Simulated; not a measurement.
Records of electronic-structure calculations.

```xyz
5
Lattice="0.000 0.030 -4.404 0.000 -4.404 0.030 -4.150 0.000 0.000" Properties=species:S:1:pos:R:3 pbc="T T T" subject="A low-energy model for KAgF3 (Cmmm): bands, U and J" method="DFT, LDA, plane waves, PAW (and 1 further level or step)" program="unnamed code" settings_of_one_run="cutoff 420 eV, 8×8×8 k-mesh, smearing width 0.08 eV, default PAW, coordination {"Ag": "octahedral"}, magnetic state non-magnetic by constraint, PAW set soft 2" cost="2 runs, 25 min in all on 4 threads of Arm Neoverse N1, shared host (the runs of this entry)" notes="This run has no spin polarisation although its electron count is odd. The cell and positions come from the Crystallography Open Database and are kept as given unless a step says otherwise. Limits: no spin-orbit coupling. The bands cross the Fermi level under this constraint, which need not be the crystal’s state: magnetic order, correlation or a lattice distortion may open a gap." ag_d_anion_p="U 9.22 eV, U′ 8.04 eV, J 0.59 eV, bare V 19.5 eV" method="constrained RPA on non-magnetic LDA, 4×4×4 mesh, static"
K    -2.075    0.000    0.000
Ag    0.000   -2.187   -2.187
F     0.000    0.015   -2.202
F     0.000   -2.202    0.015
F    -2.075   -2.187   -2.187
```

[Paths, hosts, dates, memory and timing lines, banners, echoed tables and standing remarks are left out of the program output.]

[Logs are printed without paths, hosts, clocks, repeated set-up lines and the standing remarks that a program may print on its own settings, such as how far it seeks lower states.]

[Runs of the session that timed out or met a known fault of the program may be left out.]

[Hosts, paths, dates, database ids (printed as entryN), source tags and the programs' standing remarks are cut or masked in the printed files.]
